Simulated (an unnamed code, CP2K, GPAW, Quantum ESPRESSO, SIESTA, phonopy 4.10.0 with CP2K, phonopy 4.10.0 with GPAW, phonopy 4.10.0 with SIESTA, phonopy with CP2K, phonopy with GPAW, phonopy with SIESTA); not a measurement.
# Sn (I4_1/amd): modes at Γ in several programs

Aim: the zone-centre modes of Sn (I4_1/amd) from the forces on displaced atoms, in more than one program.

Program: GPAW 26.7.0. Level of theory: DFT LDA, scalar-relativistic, plane waves, GPAW PAW setups (first level). Results are calculated unless marked as measured.

**1. The structure**

It takes space group I4_1/amd (No. 141, tetragonal). The conventional cell has a = 5.880 Å, b = 5.880 Å, c = 3.199 Å, α = 90.00°, β = 90.00°, γ = 90.00°. Nearest to Sn lie 6 Sn at 3.05 to 3.20 Å.

**2. A first look**

A cheap run with smearing and empty bands tells whether the crystal has a gap, which sets the smearing width and the k meshes later on.

This step: DFT LDA, scalar-relativistic, plane waves, PAW; PAW set soft_1 (unnamed code).

input.yaml

```yaml
crystal:
  lattice:
    - [-2.9401404553, 2.9401404553, 1.5993019889]
    - [2.9401404553, -2.9401404553, 1.5993019889]
    - [2.9401404553, 2.9401404553, -1.5993019889]
  atoms:
    - { symbol: Sn, position: [0.75, 0.25, 0.5] }
    - { symbol: Sn, position: [0.0, 0.0, 0.0] }
kpoints:
  mp_grid: { grid: [6, 6, 6] }
hamiltonian:
  xc: lda
  pseudopotentials: { kind: paw, paw: { folder: soft_1 }, xc_functional: pbe }
scf:
  occupations: { method: gaussian, width: 0.1 }
output:
  forces: true
  stress: true
  eigenvalues: true
```

The run is started by

```console
$ dft run input.yaml --threads 4 --pin off --max-ram 9216MiB --backend cpu --events-out ev --progress --plain --runs-dir out
```

Then come: the level's own cell, Quantum ESPRESSO LDA; the level's own cell, GPAW LDA; displaced cells, GPAW LDA (own cell); force constants by phonopy, GPAW LDA (own cell); the level's own cell, CP2K LDA DZVP-MOLOPT-SR-GTH; displaced cells, CP2K LDA DZVP-MOLOPT-SR-GTH (own cell); from forces to phonons, CP2K LDA DZVP-MOLOPT-SR-GTH (own cell); side by side: GPAW LDA 500 (own cell) and CP2K LDA DZVP-MOLOPT-SR-GTH 800 (own cell); forces on displaced atoms, SIESTA LDA TZP; from forces to phonons, SIESTA LDA TZP; side by side: GPAW LDA 500 (own cell) and SIESTA LDA TZP; all levels side by side. Settings of the main run: cutoff 500 eV, smearing width 0.1 eV, 14×14×14 k-mesh, own relaxed cell on, 1×1×1 supercell, displacement 0.01 Å, n displaced cells 1.

Before running: what should come out for the highest and lowest optical mode, GPAW LDA 500 (own cell)?

With GPAW LDA the optical modes of Sn at the zone centre run from 45 to 134 cm⁻¹, so it is stable at Γ. In the first level's cell, SIESTA LDA TZP misses GPAW LDA 500 by 8.7 % of its highest frequency (root mean square). Each in its own relaxed cell, CP2K LDA DZVP-MOLOPT-SR-GTH 800 misses GPAW LDA 500 by 3.2 % of its highest frequency (root mean square).

* highest and lowest optical mode, GPAW LDA 500 (own cell): 134 and 45 cm⁻¹
* highest and lowest optical mode, CP2K LDA DZVP-MOLOPT-SR-GTH 800 (own cell): 129 and 48 cm⁻¹
* highest and lowest optical mode, SIESTA LDA TZP: 145 and 34 cm⁻¹
* highest optical zone-centre mode (no LO-TO term) (first level): 133.5 cm⁻¹

CP2K LDA DZVP-MOLOPT-SR-GTH 800 (own cell) and SIESTA LDA TZP stand 12 % apart by the same measure. The levels ran on unlike k meshes (14×14×14 and 16×16×16), which enters the differences in a metal. Where modes are paired by rank, a crossing of modes can hide larger changes than these shares show. No phonons were obtained from Quantum ESPRESSO LDA. No row of the table has an imaginary mode at the zone centre; other wavevectors were not solved. These are harmonic frequencies at zero temperature: anharmonic shifts and linewidths and thermal expansion are left out. In a metal the frequencies hang on the k mesh and the smearing, most of all near Kohn anomalies. The unnamed code's run uses PAW files made for PBE under another functional. The structure comes from a database and need not be the phase that is stable at ambient conditions. The electrons are smeared by 0.0999611 and 0.1 eV in the forces, which acts like an electron temperature; in a metal or semimetal, modes can move by several per cent with it and with the k mesh.

Measured cost of this study's runs, whether or not they are used above (LDA, Sn, 2 atoms), on shared hosts:

| program | run | k-mesh | cutoff | basis | supercell | hardware | wall time |
| --- | --- | --- | --- | --- | --- | --- | --- |
| unnamed code | SCF | 6×6×6 | 420 eV | – | – | 4 threads of Intel Xeon 6975P-C (Granite Rapids) | 0.44 s |

[Host names and launcher messages were left out of these logs when they were recorded.]

[Logs are printed without paths, hosts, clocks, repeated set-up lines and the standing remarks that a program may print on its own settings, such as how far it seeks lower states.]

[Hosts, paths, dates, database ids (printed as entryN), source tags and the programs' standing remarks are cut or masked in the printed files.]

[This study's Quantum ESPRESSO runs used version 7.5.]
